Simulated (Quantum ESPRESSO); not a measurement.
**How biaxial strain moves the moments of AlCr2**

Aim: follow moments and order energies of AlCr2 with biaxial strain.

Calculated with Quantum ESPRESSO 7.5; PBEsol; plane waves with GBRV 1.5 PBEsol potentials, no spin-orbit coupling.

Most raw output is cut from this account.

### Step 1. The structure

It takes space group I4/mmm (No. 139, tetragonal). The conventional cell has a = 2.931 Å, b = 2.931 Å, c = 8.626 Å, α = 90.00°, β = 90.00°, γ = 90.00°. Al has 10 Cr at 2.61 to 2.72 Å nearest. Cr has 4 Cr at 2.36 Å and 5 Al at 2.61 to 2.72 Å nearest. Farther neighbours are not listed.

The cell comes from Materials Project 2023-11-01, a database of computed structures, and need not be the stable phase.

### Step 2. Biaxial 0.94, ferro ++

Lengths in the Cartesian xy plane scale by the factor; z is kept. Atoms keep their fractional places. Seeded atoms are those given a starting moment.

pw.in

```
&CONTROL
  calculation = 'scf'
  prefix = 'pwscf'
  outdir = './tmp'
  pseudo_dir = './pseudo'
  disk_io = 'nowf'
  tprnfor = .true.
  tstress = .true.
/
&SYSTEM
  ibrav = 0
  celldm(1) = 8
  nat = 3
  ntyp = 2
  ecutwfc = 40
  ecutrho = 280
  nbnd = 26
  occupations = 'smearing'
  smearing = 'fd'
  degauss = 0.00999582
  nspin = 2
  starting_magnetization(1) = 0
  starting_magnetization(2) = 0.1786
/
&ELECTRONS
  conv_thr = 6d-09
  electron_maxstep = 150
  mixing_beta = 0.3
/
ATOMIC_SPECIES
Al     26.9815 al_pbesol_v1.uspp.F.UPF
Cr     51.9961 cr_pbesol_v1.5.uspp.F.UPF
CELL_PARAMETERS alat
  -0.3253792537592    0.3253792537592    1.0187613359333
   0.3253792537592   -0.3253792537592    1.0187613359333
   0.3253792537592    0.3253792537592   -1.0187613359333
ATOMIC_POSITIONS crystal
Al      0.0000000000    0.0000000000    0.0000000000
Cr      0.3154927300    0.3154927300    0.0000000000
Cr      0.6845072700    0.6845072700    0.0000000000
K_POINTS automatic
14 14 14 0 0 0
```

On the command line:

```bash
$ OMP_NUM_THREADS=1 mpirun -n 4 pw.x -nk 4 -in pw.in > pw.out
```

Wall time 2.1 min (4 MPI ranks of Intel Xeon Platinum 8375C at 2.90GHz (Ice Lake), shared host); peak memory 0.52 GiB; 8.5 min of CPU time.

Spin moment in the atom's sphere by atom:

```csv
atom,spin moment in the atom's sphere (μB)
Al1,0.0000
Cr2,-0.0001
Cr3,-0.0001
```

Numbers from this step:

```yaml
smearing_term_ts: 0.1384 eV
pressure: 30.11 GPa
magnetization: 0 μB
absolute_magnetization: 0 μB
final_state: non-magnetic
```

### Step 3. Biaxial 0.94, antiferro +-

pw.in: that of step 2 with these lines changed.

```diff
@@ -13,6 +13,6 @@
   nat = 3
-  ntyp = 2
+  ntyp = 3
   ecutwfc = 40
   ecutrho = 280
-  nbnd = 26
+  nbnd = 23
   occupations = 'smearing'
@@ -23,2 +23,3 @@
   starting_magnetization(2) = 0.1786
+  starting_magnetization(3) = -0.1786
 /
@@ -31,3 +32,4 @@
 Al     26.9815 al_pbesol_v1.uspp.F.UPF
-Cr     51.9961 cr_pbesol_v1.5.uspp.F.UPF
+Cr1    51.9961 cr_pbesol_v1.5.uspp.F.UPF
+Cr2    51.9961 cr_pbesol_v1.5.uspp.F.UPF
 CELL_PARAMETERS alat
@@ -38,4 +40,4 @@
 Al      0.0000000000    0.0000000000    0.0000000000
-Cr      0.3154927300    0.3154927300    0.0000000000
-Cr      0.6845072700    0.6845072700    0.0000000000
+Cr1     0.3154927300    0.3154927300    0.0000000000
+Cr2     0.6845072700    0.6845072700    0.0000000000
 K_POINTS automatic
```

It took 2.2 min on 4 MPI ranks; peak memory 0.54 GiB; 8.6 min of CPU time.

Spin moment in the atom's sphere by atom:

```csv
atom,spin moment in the atom's sphere (μB)
Al1,0.0000
Cr2,0.0002
Cr3,-0.0002
```

This step gave:

```yaml
smearing_term_ts: 0.1384 eV
pressure: 30.20 GPa
magnetization: 0 μB
absolute_magnetization: 0 μB
final_state: non-magnetic
```

### Step 4. Biaxial 0.94, no spin polarisation

pw.in

```
&CONTROL
  calculation = 'scf'
  prefix = 'pwscf'
  outdir = './tmp'
  pseudo_dir = './pseudo'
  disk_io = 'nowf'
  tprnfor = .true.
  tstress = .true.
/
&SYSTEM
  ibrav = 0
  celldm(1) = 8
  nat = 3
  ntyp = 2
  ecutwfc = 40
  ecutrho = 280
  nbnd = 23
  occupations = 'smearing'
  smearing = 'fd'
  degauss = 0.00999582
/
&ELECTRONS
  conv_thr = 6d-09
  electron_maxstep = 150
  mixing_beta = 0.3
/
ATOMIC_SPECIES
Al     26.9815 al_pbesol_v1.uspp.F.UPF
Cr     51.9961 cr_pbesol_v1.5.uspp.F.UPF
CELL_PARAMETERS alat
  -0.3253792537592    0.3253792537592    1.0187613359333
   0.3253792537592   -0.3253792537592    1.0187613359333
   0.3253792537592    0.3253792537592   -1.0187613359333
ATOMIC_POSITIONS crystal
Al      0.0000000000    0.0000000000    0.0000000000
Cr      0.3154927300    0.3154927300    0.0000000000
Cr      0.6845072700    0.6845072700    0.0000000000
K_POINTS automatic
14 14 14 0 0 0
```

Run time: 56 s. Hardware: 4 MPI ranks; peak memory 0.39 GiB.

Numbers from this step:

| Item | Value |
| --- | --- |
| smearing term TS | 0.1384 eV |
| pressure | 30.19 GPa |
| final state | non-magnetic (no spin polarisation) |

### Step 5. Biaxial 1.06, ferro ++

pw.in: that of step 4 with these lines changed.

```diff
@@ -16,3 +16,3 @@
   ecutrho = 280
-  nbnd = 23
+  nbnd = 26
   occupations = 'smearing'
@@ -20,2 +20,5 @@
   degauss = 0.00999582
+  nspin = 2
+  starting_magnetization(1) = 0
+  starting_magnetization(2) = 0.1786
 /
@@ -30,5 +33,5 @@
 CELL_PARAMETERS alat
-  -0.3253792537592    0.3253792537592    1.0187613359333
-   0.3253792537592   -0.3253792537592    1.0187613359333
-   0.3253792537592    0.3253792537592   -1.0187613359333
+  -0.3669170308349    0.3669170308349    1.0187613359333
+   0.3669170308349   -0.3669170308349    1.0187613359333
+   0.3669170308349    0.3669170308349   -1.0187613359333
 ATOMIC_POSITIONS crystal
```

Run time: 2.3 min. Hardware: 4 MPI ranks; peak memory 0.62 GiB; 9.1 min of CPU time.

Read from the output:

```
smearing term TS       : 0.1634 eV
pressure               : -20.02 GPa
magnetization          : 0 μB
absolute magnetization : 0 μB
final state            : non-magnetic
largest moment         : 0 μB
```

### Step 6. The series

The runs not shown differ from these in the moved quantity alone.

States, by row:

```csv
biaxial,ferro ++,antiferro +-,no spin polarisation
0.94,non-magnetic,non-magnetic,non-magnetic
0.96,non-magnetic,non-magnetic,non-magnetic
0.98,non-magnetic,non-magnetic,non-magnetic
1,non-magnetic,non-magnetic,non-magnetic
1.02,non-magnetic,non-magnetic,non-magnetic
1.04,non-magnetic,antiferromagnetic,non-magnetic
1.06,non-magnetic,antiferromagnetic,non-magnetic
```

Largest site moment against biaxial:

```csv
biaxial (factor),ferro ++ (μB),antiferro +- (μB)
0.9400,1.5e-4,1.9e-4
0.9600,1.4e-4,3.3e-4
0.9800,5.7e-5,3.2e-4
1.0000,1.1e-4,1.8e-4
1.0200,8.0e-5,0.00152
1.0400,1.9e-4,0.467
1.0600,3.4e-4,0.910
```

The energy less that of the parallel start by biaxial; values in meV a seeded atom:

```csv
biaxial (factor),antiferro +-,no spin polarisation
0.9400,0,-0.0146
0.9600,-8.3e-6,-0.0148
0.9800,-1.4e-5,-0.0149
1.0000,-9.4e-6,-0.0150
1.0200,9.6e-6,-0.0151
1.0400,-0.632,-0.0152
1.0600,-7.80,-0.0153
```

The energy over the lowest by biaxial; values in meV an atom:

```csv
biaxial (factor),ferro ++,antiferro +-,no spin polarisation
0.9400,135,135,135
0.9600,52.2,52.2,52.2
0.9800,9.07,9.07,9.06
1.0000,0.00998,0.00997,0
1.0200,20.2,20.2,20.2
1.0400,65.2,64.8,65.2
1.0600,131,126,131
```

### Step 7. Outcome

| Item | Value |
| --- | --- |
| moment, parallel start | 5.7e-5 to 3.4e-4 μB |
| states met from these starts | antiferromagnetic and non-magnetic |

The parallel start holds no moment at any point. Some or all runs of the second start lost their moments or typed signs, and their energies are those of the state reached. The largest moment of the start antiferro +- lies between 1.8e-4 and 0.910 μB. Energies are free energies at an electronic temperature of 1580 K, which lowers moments and differences where the moments are itinerant.

[Logs and program files are shortened in this print: banners, set-up blocks, solver, clock and traceback lines can be left out without a mark of their own.]

[Logs are printed without paths, hosts, clocks, repeated set-up lines and the standing remarks that a program may print on its own settings, such as how far it seeks lower states.]

[Hosts, paths, dates, database ids (printed as entryN), source tags and the programs' standing remarks are cut or masked in the printed files.]

[Where a cell is said to come from a database of computed structures, the database is the Materials Project.]
